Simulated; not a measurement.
## MnO2 (model structure) sheet: optical absorption

A sheet has no bulk dielectric constant, so the results for MnO2 (model structure) are given per area. The structure is a model built here, which may or may not match a known phase.

Method: DFT, PBE+U, plane-wave PAW, default files, scalar-relativistic, independent-particle optical response without local fields.

## (1) Starting point

The cell holds 3 atoms: 1 Mn and 2 O. Cell: a = 2.686 Å, b = 2.686 Å, c = 27.977 Å, α = 90.0°, β = 90.0°, γ = 60.0°. All S replaced by O in a single layer of MnS2. Vacuum lies along c. The height across the vacuum is the one that the program set for its solve, not the one typed.

## (2) Relaxation

The structure was built or cut out here, so it is relaxed before any spectrum is computed.

This step: DFT, PBE+U, plane-wave PAW, default files, scalar-relativistic, relaxation.

The input, input.yaml:

```yaml
crystal:
  lattice:
    - [2.68587308, 0.0, 0.0]
    - [1.34293654, 2.32603431, 0.0]
    - [0.0, 0.0, 18.61412791]
  atoms:
    - { symbol: Mn, position: [0.33333333, 0.33333333, 0.5], spin: 4.0 }
    - { symbol: O, position: [0.0, 0.0, 0.55609466] }
    - { symbol: O, position: [0.66666667, 0.66666667, 0.44390534] }
  periodic: [true, true, false]
magnetization:
  spin_polarized: true
kpoints:
  mp_grid: { grid: [11, 11, 1] }
scf:
  occupations: { method: fermi_dirac, width: 0.05 }
hamiltonian:
  xc: pbe
  pseudopotentials: { kind: paw }
  hubbard: [{ species: Mn, l: d, u_eff: 3.9 }]
output:
  forces: true
  stress: true
relax:
  f_tol: 0.02
  max_steps: 50
  cell: {}
```

Launch:

```
$ dft run input.yaml --threads 4 --pin off --max-ram 8192MiB --backend cpu --events-out ev --progress --plain --runs-dir out
```

Numbers of over 12 decimals in the logs are rounded to 6 here.

What it wrote:

```text
Warning: crystal.periodic: the lattice vector that does not repeat stood 0.000° off the slab's normal, 18.614 Å along it as the deck builds it. The run solves the slab on a vector along the normal, 27.977 Å long, with every atom where it was (on the deck's vector they left 16.53 Å outside them, and the widest stretch free of ions among them is 1.04 Å). A fractional position that the run reports is one of the run's ce [...]
crystal.periodic: the lattice vector that does not repeat stood 0.000° off the slab's normal, 18.614 Å along it as the deck builds it. The run solves the slab on a vector along the normal, 27.977 Å long, with every atom where it was (on the deck's vector they left 16.53 Å outside them, and the widest stretch free of ions among them is 1.04 Å). A fractional position that the run reports is one of the run's cell, which [...]
Mn: projections on atomic orbitals take those of the free atom [Ne] 3s2 3p6 3d5 4s2, of charge +0.00 (hamiltonian.pseudopotentials.projection_atoms); the dataset's partial waves leave at most 9.0e-7 of an orbital's norm unspanned inside its sphere
O: projections on atomic orbitals take those of the free atom [He] 2s2 2p4, of charge +0.00 (hamiltonian.pseudopotentials.projection_atoms); the dataset's partial waves leave at most 1.9e-8 of an orbital's norm unspanned inside its sphere
Engine: dft, x86_64-unknown-linux-gnu
Pseudopotentials: kind: paw
Pseudopotential: Mn, paw, valence charge 15, recommended cutoff 420 eV (normal), Mn.paw
Pseudopotential: O, paw, valence charge 6, recommended cutoff 420 eV (normal), O.paw
Functional definition: PBE
  parameter kappa = 0.804
  parameter beta = 0.066725
  exchange = pbe_x(kappa = kappa, mu = beta*pi^2/3)
  correlation = pbe_c(beta = beta)
Crystal: 3 atoms, lattice volume = 174.782 Å³
Basis set: ecut = 420 eV, 3483 PW (Γ), exchange–correlation on 36×36×384 points (8 copies of the dense FFT grid, shifted against one another)
Bands: 20, of which v1, the nominal top of the filled ones, is band 14 counted from 1 (13 counted from 0)
Symmetry: 12 space group operations
Space group: P-3m1 (ITA 164), of the structure as read, at distance tolerance 5.6e-5 Å
Magnetic group: BNS 164.85 (UNI 1315), of the structure as read, at distance tolerance 5.6e-5 Å
k-points: 16 of 121
Non-local potential: Mn, projectors of the file, l = 0: 3, l = 1: 2, l = 2: 3, l = 3: 1
Non-local potential: O, projectors of the file, l = 0: 2, l = 1: 2, l = 2: 1
PAW form: soft (Blöchl's): semilocal exchange-correlation on the pseudo side does not see the compensation charge
PAW one-centre angular grid: Mn, 590 points (default); XC on 64 Gauss nodes
PAW one-centre angular grid: O, 110 points (default); XC on 64 Gauss nodes
Initial density: superposition of atomic densities (neutral atoms: chi_scale 0, normalization atom)
Starting moments: Σ|m| = 4 μB on 1 of 3 sites
Initial wavefunctions: pseudopotential atomic-orbital guess
Functional: x = pbe(κ = 0.804, μ = 0.219515), c = pbe(β = 0.066725)
SCF iter   1: F=—  HF=-5032.256965 eV  |F-HF|=—  |Δ(HF+E_count)|=         —  Δρ=5.19e-2 (↑5.19e-2 ↓4.42e-2)  dr2=1.30e1  dr2_m=5.33e-1  M=3.000 μB ∫|m|=3.578 μB  β_m=0.30  ethr=3.10e-3  ⟨swp⟩=13.0  Hψ=5606  notcnv=0
preconditioner: auto → none  [insulator: Δε(μ)=1.931 eV  Ē_g=15.444 eV  σ=0.050 eV  W_gap=1.00  n_scr=16 (ndim 8)  ℏωp=12.2 eV  f_vac=0.806  D(μ)=0.00/eV (n_scr^D=0)  ε∞_Penn≈1.6]
SCF iter   2: F=—  HF=-5031.089407 eV  |F-HF|=—  |Δ(HF+E_count)|=    1.17e0  Δρ=3.31e-2 (↑3.31e-2 ↓2.90e-2)  dr2=5.99e0  dr2_m=1.16e-1  M=3.000 μB ∫|m|=3.607 μB  β_m=0.30  ethr=3.10e-3  ⟨swp⟩=5.6  Hψ=2318  notcnv=0  defer=52
SCF iter   3: F=—  HF=-5030.406244 eV  |F-HF|=—  |Δ(HF+E_count)|=   6.83e-1  Δρ=1.35e-2 (↑1.35e-2 ↓1.08e-2)  dr2=4.89e-1  dr2_m=9.59e-2  M=3.000 μB ∫|m|=3.584 μB  β_m=0.30  ethr=3.10e-3  ⟨swp⟩=4.5  Hψ=1986  notcnv=0  defer=48
SCF iter   4: F=—  HF=-5030.454584 eV  |F-HF|=—  |Δ(HF+E_count)|=   4.83e-2  Δρ=7.17e-3 (↑7.17e-3 ↓6.11e-3)  dr2=3.54e-2  dr2_m=4.50e-2  M=3.000 μB ∫|m|=3.531 μB  β_m=0.30  ethr=1.81e-3  ⟨swp⟩=3.4  Hψ=1285  notcnv=0  defer=53
SCF iter   5: F=—  HF=-5030.520720 eV  |F-HF|=—  |Δ(HF+E_count)|=   6.61e-2  Δρ=5.35e-3 (↑5.35e-3 ↓3.81e-3)  dr2=8.93e-3  dr2_m=3.22e-2  M=3.000 μB ∫|m|=3.476 μB  β_m=0.30  ethr=1.31e-4  ⟨swp⟩=4.2  Hψ=1515  notcnv=0  defer=59
SCF iter   6: F=—  HF=-5030.562165 eV  |F-HF|=—  |Δ(HF+E_count)|=   4.14e-2  Δρ=3.83e-3 (↑3.83e-3 ↓3.63e-3)  dr2=2.29e-4  dr2_m=2.22e-2  M=3.000 μB ∫|m|=3.430 μB  β_m=0.30  ethr=3.31e-5  ⟨swp⟩=3.4  Hψ=1372  notcnv=0  defer=59
SCF iter   7: F=—  HF=-5030.588739 eV  |F-HF|=—  |Δ(HF+E_count)|=   2.66e-2  Δρ=3.38e-3 (↑3.38e-3 ↓3.25e-3)  dr2=2.46e-5  dr2_m=1.76e-2  M=3.000 μB ∫|m|=3.390 μB  β_m=0.30  ethr=8.47e-7  ⟨swp⟩=3.8  Hψ=1567  notcnv=0  defer=59
SCF iter   8: F=—  HF=-5030.605977 eV  |F-HF|=—  |Δ(HF+E_count)|=   1.72e-2  Δρ=3.09e-3 (↑3.09e-3 ↓2.89e-3)  dr2=5.37e-5  dr2_m=1.43e-2  M=3.000 μB ∫|m|=3.356 μB  β_m=0.30  ethr=9.12e-8  ⟨swp⟩=4.4  Hψ=1708  notcnv=0  defer=59
SCF iter   9: F=—  HF=-5030.617471 eV  |F-HF|=—  |Δ(HF+E_count)|=   1.15e-2  Δρ=2.79e-3 (↑2.79e-3 ↓2.62e-3)  dr2=4.83e-5  dr2_m=1.17e-2  M=3.000 μB ∫|m|=3.326 μB  β_m=0.30  ethr=9.12e-8  ⟨swp⟩=3.6  Hψ=1433  notcnv=0  defer=59
SCF iter  10: F=—  HF=-5030.625298 eV  |F-HF|=—  |Δ(HF+E_count)|=   7.83e-3  Δρ=2.47e-3 (↑2.47e-3 ↓2.39e-3)  dr2=7.61e-6  dr2_m=9.46e-3  M=3.000 μB ∫|m|=3.301 μB  β_m=0.30  ethr=9.12e-8  ⟨swp⟩=4.1  Hψ=1621  notcnv=0  defer=60
SCF iter  11: F=—  HF=-5030.630722 eV  |F-HF|=—  |Δ(HF+E_count)|=   5.42e-3  Δρ=2.20e-3 (↑2.14e-3 ↓2.20e-3)  dr2=8.64e-6  dr2_m=7.54e-3  M=3.000 μB ∫|m|=3.280 μB  β_m=0.30  ethr=2.82e-8  ⟨swp⟩=4.4  Hψ=1657  notcnv=0  defer=60
Mixer restart at iter 11: flushing history
spin-set hold released at iteration 11 (site moments contracting): the magnetisation degrees of freedom join the quasi-Newton model from the next iteration; the mixer history was flushed
SCF iter  12: F=—  HF=-5030.634555 eV  |F-HF|=—  |Δ(HF+E_count)|=   3.83e-3  Δρ=2.06e-3 (↑2.06e-3 ↓1.85e-3)  dr2=7.04e-5  dr2_m=6.13e-3  M=3.000 μB ∫|m|=3.262 μB  β_m=0.34  ethr=2.82e-8  ⟨swp⟩=4.2  Hψ=1483  notcnv=0  defer=60
SCF iter  13: F=—  HF=-5030.644351 eV  |F-HF|=—  |Δ(HF+E_count)|=   9.80e-3  Δρ=2.39e-3 (↑5.29e-4 ↓2.39e-3)  dr2=1.43e-2  dr2_m=1.54e-3  M=3.000 μB ∫|m|=3.205 μB  β_m=0.40  ethr=2.82e-8  ⟨swp⟩=5.9  Hψ=2219  notcnv=0  defer=60
[...]
atom   3  O      0.00000000     0.00000000    -0.00189633
  max |Σ_I F_I| component: 2.17e-19 eV/Å
--- 2D stress c σ (N/m, compression-positive) ---
        0.029240       0.000000       0.000000
        0.000000       0.029240       0.000000
        0.000000       0.000000       0.000000
  P = ½ c Tr σ = 0.0292 N/m
Occupation matrices written to <dir>
--- The result so far, ahead of a search for a lower minimum behind the relaxation; the run's own can be another ---
--- Relaxed structure (7 steps of the walk, 7 accepted, 2 SCFs on fresh bases) ---
  F+E_penalty+E_count = -5031.21257701 eV   max|allowed force component| = 1.896e-3 eV/Å   (the final SCF, on the basis selected at the relaxed cell)
  cell:  # Å, volume = 206.4585 Å³
    - [2.919130, 0.0, 0.0]
    - [1.459565, 2.528041, 0.0]
    - [0.0, 0.0, 27.976613]
  atoms:
    - { symbol: Mn, position: [0.333333, 0.333333, 0.332673] }
    - { symbol: O, position: [0, 0, 0.366709] }
    - { symbol: O, position: [0.666667, 0.666667, 0.298637] }
--- Search for a lower minimum behind the relaxation: the rows below count on from the relaxation's ---
SCF iter   1: F=—  HF=-5032.878740 eV  |F-HF|=—  |Δ(HF+E_count)|=         —  Δρ=5.04e-2 (↑5.04e-2 ↓4.27e-2)  dr2=1.45e1  dr2_m=7.27e-1  M=3.000 μB ∫|m|=3.694 μB  β_m=0.30  ethr=3.10e-3  ⟨swp⟩=11.8  Hψ=4901  notcnv=0
preconditioner: auto → none  [insulator: Δε(μ)=1.308 eV  Ē_g=14.541 eV  σ=0.050 eV  W_gap=1.00  n_scr=16 (ndim 8)  ℏωp=11.3 eV  f_vac=0.811  D(μ)=0.00/eV (n_scr^D=0)  ε∞_Penn≈1.6]
SCF iter   2: F=—  HF=-5031.839238 eV  |F-HF|=—  |Δ(HF+E_count)|=    1.04e0  Δρ=3.86e-2 (↑3.86e-2 ↓2.81e-2)  dr2=7.68e0  dr2_m=1.73e-1  M=3.000 μB ∫|m|=3.985 μB  β_m=1.00  ethr=3.10e-3  ⟨swp⟩=5.2  Hψ=2208  notcnv=0  defer=49
SCF iter   3: F=—  HF=-5031.062370 eV  |F-HF|=—  |Δ(HF+E_count)|=   7.77e-1  Δρ=9.24e-3 (↑9.24e-3 ↓8.40e-3)  dr2=4.88e-1  dr2_m=1.59e-2  M=3.000 μB ∫|m|=3.955 μB  β_m=1.00  ethr=3.10e-3  ⟨swp⟩=4.0  Hψ=1920  notcnv=0  defer=45
SCF iter   4: F=—  HF=-5031.084963 eV  |F-HF|=—  |Δ(HF+E_count)|=   2.26e-2  Δρ=3.73e-3 (↑3.73e-3 ↓3.67e-3)  dr2=3.60e-2  dr2_m=3.10e-4  M=3.000 μB ∫|m|=3.967 μB  β_m=1.00  ethr=1.81e-3  ⟨swp⟩=3.2  Hψ=1234  notcnv=0  defer=45
SCF iter   5: F=—  HF=-5031.132185 eV  |F-HF|=—  |Δ(HF+E_count)|=   4.72e-2  Δρ=1.39e-3 (↑1.39e-3 ↓7.30e-4)  dr2=2.46e-3  dr2_m=1.41e-3  M=3.000 μB ∫|m|=3.929 μB  β_m=0.30  ethr=1.33e-4  ⟨swp⟩=3.8  Hψ=1446  notcnv=0  defer=47
Mixer restart at iter 5: flushing history
spin-set hold released at iteration 5 (site moments contracting): the magnetisation degrees of freedom join the quasi-Newton model from the next iteration; the mixer history was flushed
SCF iter   6: F=—  HF=-5031.161147 eV  |F-HF|=—  |Δ(HF+E_count)|=   2.90e-2  Δρ=1.30e-3 (↑1.30e-3 ↓1.25e-3)  dr2=6.17e-4  dr2_m=2.67e-3  M=3.000 μB ∫|m|=3.895 μB  β_m=0.65  ethr=9.12e-6  ⟨swp⟩=3.0  Hψ=1241  notcnv=0  defer=47
SCF iter   7: F=—  HF=-5031.216459 eV  |F-HF|=—  |Δ(HF+E_count)|=   5.53e-2  Δρ=5.25e-3 (↑5.25e-3 ↓7.49e-4)  dr2=6.93e-2  dr2_m=1.02e-2  M=3.000 μB ∫|m|=3.740 μB  β_m=0.56  ethr=2.29e-6  ⟨swp⟩=3.5  Hψ=1584  notcnv=0  defer=47
SCF iter   8: F=—  HF=-5031.210615 eV  |F-HF|=—  |Δ(HF+E_count)|=   5.84e-3  Δρ=2.56e-3 (↑2.77e-4 ↓2.56e-3)  dr2=1.13e-2  dr2_m=3.59e-3  M=3.000 μB ∫|m|=3.729 μB  β_m=0.65  ethr=2.29e-6  ⟨swp⟩=4.2  Hψ=1936  notcnv=0  defer=50
SCF iter   9: F=—  HF=-5031.212936 eV  |F-HF|=—  |Δ(HF+E_count)|=   2.32e-3  Δρ=6.62e-4 (↑6.62e-4 ↓4.73e-4)  dr2=1.46e-3  dr2_m=2.02e-4  M=3.000 μB ∫|m|=3.651 μB  β_m=0.55  ethr=2.29e-6  ⟨swp⟩=3.9  Hψ=1566  notcnv=0  defer=50
SCF iter  10: F=—  HF=-5031.212561 eV  |F-HF|=—  |Δ(HF+E_count)|=   3.75e-4  Δρ=1.59e-4 (↑1.59e-4 ↓9.27e-5)  dr2=1.52e-5  dr2_m=2.83e-5  M=3.000 μB ∫|m|=3.630 μB  β_m=0.78  ethr=2.29e-6  ⟨swp⟩=3.3  Hψ=1435  notcnv=0  defer=50
SCF iter  11: F=—  HF=-5031.212575 eV  |F-HF|=—  |Δ(HF+E_count)|=   1.39e-5  Δρ=5.00e-5 (↑5.00e-5 ↓4.50e-5)  dr2=2.28e-6  dr2_m=3.66e-6  M=3.000 μB ∫|m|=3.627 μB  β_m=0.89  ethr=5.61e-8  ⟨swp⟩=3.4  Hψ=1223  notcnv=0  defer=50
SCF iter  12: F=—  HF=-5031.212577 eV  |F-HF|=—  |Δ(HF+E_count)|=   2.50e-6  Δρ=1.19e-5 (↑1.19e-5 ↓9.38e-6)  dr2=4.38e-7  dr2_m=1.12e-7  M=3.000 μB ∫|m|=3.625 μB  β_m=0.78  ethr=8.43e-9  ⟨swp⟩=3.2  Hψ=1271  notcnv=0  defer=50
iter 13 met the thresholds in force, and the SCF goes on: an eigenvalue changes by 0.92 meV, over its tolerance of 0.50 meV (output.eigenvalues, Limitations)
SCF iter  13: F=-5031.212577 eV  HF=-5031.212577 eV  |F-HF|=2.42e-8  |Δ(HF+E_count)|=   1.27e-7  Δρ=2.73e-6 (↑2.73e-6 ↓1.59e-6)  dr2=3.14e-8  dr2_m=2.83e-9  M=3.000 μB ∫|m|=3.625 μB  β_m=0.79  ethr=3.70e-10  ⟨swp⟩=4.1  Hψ=1757  notcnv=0
SCF iter  14: F=-5031.212577 eV  HF=-5031.212577 eV  |F-HF|=9.19e-11  |Δ(HF+E_count)|=   1.81e-9  Δρ=2.99e-7 (↑2.99e-7 ↓1.59e-7)  dr2=4.18e-11  dr2_m=8.99e-11  M=3.000 μB ∫|m|=3.625 μB  ethr=1.16e-10  ⟨swp⟩=1.3  Hψ=1740  notcnv=0
SCF 1 converged in 14 iterations: F = -5031.212577 eV  dr2 = 4.18e-11
a single-point calculation of the run's input, under the relaxation's own `scf.mixing.negative_modes` where the relaxation goes by `scf.lower_state_search: light` itself or types `scf.max_iter`, was made at the relaxed geometry, from the atoms, in 14 SCF iterations in all. It converged +0.0 meV from the relaxation's final energy, with moments (2.86, -0.14, -0.14 Bohr magnetons, atom by atom), which does not count as lower, and the relaxation's result stands. No further magnetic order was relaxed to its end, and one can end lower (see `relax.adjacent_minimum`).
SCF converged after 10 iterations
an eigenvalue changed by more than its tolerance at an iteration that met the thresholds in force, so the SCF went on 1 time: the last check found none over its tolerance
Magnetization: 3.0000 μB (15.0000 up, 12.0000 down)
Absolute magnetization: 3.6259 μB (∫|ρ↑−ρ↓|, with the PAW one-centre terms)
Spin contamination: 0.1496 ħ² per cell (⟨S²⟩ above its minimum at these occupations)
Per-site moments (μB) at R_I (Å): [(2.862186, 0.798498), (-0.139380, 0.798498), (-0.139380, 0.798498)]
Free energy (F): -5031.212577 eV
Harris-Foulkes:  -5031.212577 eV  (|F-HF|=1.73e-11)
Internal energy: -5031.212577 eV  (E = F + TS)
E sigma→0 (E₀):  -5031.212577 eV
Fermi energy:    -7.346046 eV
--- Per-component energies (eV) ---
  E_band       = -785.167316
  E_kinetic    = 645.909827
  E_local      = -57237.155041  (includes V_loc(G=0)·N_el)
  E_nonlocal   = 334.133504
  E_hartree    = 28084.471654
  E_xc         = -259.832473
  E_vxc        = -331.871626  (∫ρ·V_xc dr)
  E_hubbard    = 2.303770  (on-site DFT+U / exact-exchange correction)
  E_vhub       = -5.142806  (the Hubbard potential's part of the band-sum identity)
  E_paw        = -1610.842043  (= ΣΔE_a)
  E_vpaw       = -359.989309  (= ΣTr[D̂ρ^β])
  E_aug_tail   = 0.004840  (compensation charges beyond the density's cutoff)
  E_ewald      = 25009.793385
  E_smearing   = -0.000000  (= −TS)
  E_closure    = -0.000000  (closes the sum)
  Σ components = -5031.212577   (vs F -5031.212577, Δ=0.00e0)
--- Forces (eV/Å), atoms counted from 1 ---
  atom   1  Mn     0.00000000     0.00000000     0.00000000
  atom   2  O      0.00000000    -0.00000000     0.00189633
  atom   3  O      0.00000000     0.00000000    -0.00189633
  max |Σ_I F_I| component: 2.17e-19 eV/Å
--- 2D stress c σ (N/m, compression-positive) ---
        0.029240       0.000000       0.000000
        0.000000       0.029240       0.000000
        0.000000       0.000000       0.000000
  P = ½ c Tr σ = 0.0292 N/m
--- Relaxed structure (7 steps of the walk, 7 accepted, 2 SCFs on fresh bases) ---
  F+E_penalty+E_count = -5031.21257701 eV   max|allowed force component| = 1.896e-3 eV/Å   (the final SCF, on the basis selected at the relaxed cell)
  cell:  # Å, volume = 206.4585 Å³
    - [2.919130, 0.0, 0.0]
    - [1.459565, 2.528041, 0.0]
    - [0.0, 0.0, 27.976613]
  atoms:
    - { symbol: Mn, position: [0.333333, 0.333333, 0.332673] }
    - { symbol: O, position: [0, 0, 0.366709] }
    - { symbol: O, position: [0.666667, 0.666667, 0.298637] }
```

Run time: 14 s. Hardware: 4 threads of Intel Xeon 6975P-C (Granite Rapids), shared host; peak memory 0.65 GiB; 48 s of CPU time.

With the open boundary the program solves in a cell lengthened to 28.0 Å along the normal; volumes below are of that cell.

The steps of the relaxation:

```
step  energy less that of the first step (eV)  largest force component (eV/Å)  volume (Å³)
   1                                   0.0000                          0.1392       174.78
   2                                  -0.4241                          0.2910       191.23
   3                                  -0.4971                          0.0795       200.93
   4                                  -0.4978                          0.0092       202.47
   5                                  -0.4977                          0.0002       202.57
  6*                                  -0.5611                          0.0051       202.57
   7                                  -0.5651                          0.0025       205.70
   8                                  -0.5647                          0.0017       206.46
  9*                                  -0.5680                          0.0019       206.46
  9*                                  -0.5680                          0.0019       206.46
```

Relaxation steps marked * repeat the geometry before them on a plane-wave basis chosen anew for their cell, so energy and pressure can jump there.

Forces are held to the 12 operations that the run works with; a distortion that breaks them can't arise in this run.

```
cell as run  before  after  change
      a (Å)   2.686  2.919  +8.7 %
      b (Å)   2.686  2.919  +8.7 %
```

The atoms that moved most (Å, along periodic axes as changes of fractional coordinates times the final cell, across vacuum about the mean position):

```
atom     dx     dy      dz  length
  O3  0.000  0.000   0.092   0.092
  O2  0.000  0.000  -0.092   0.092
```

Final coordinates:

```xyz
3
Lattice="2.9191 0.0000 0.0000 1.4596 2.5280 0.0000 0.0000 0.0000 27.9766" Properties=species:S:1:pos:R:3
Mn    1.4596    0.8427    9.3071
O     0.0000    0.0000   10.2593
O     2.9191    1.6854    8.3549
```

The relaxation ends with a largest force component of 0.0019 eV/Å.

(Part 1 of 2 ends here.)

[Logs are printed without paths, hosts, clocks, repeated set-up lines and the standing remarks that a program may print on its own settings, such as how far it seeks lower states.]

[Hosts, paths, dates, database ids (printed as entryN), source tags and the programs' standing remarks are cut or masked in the printed files.]
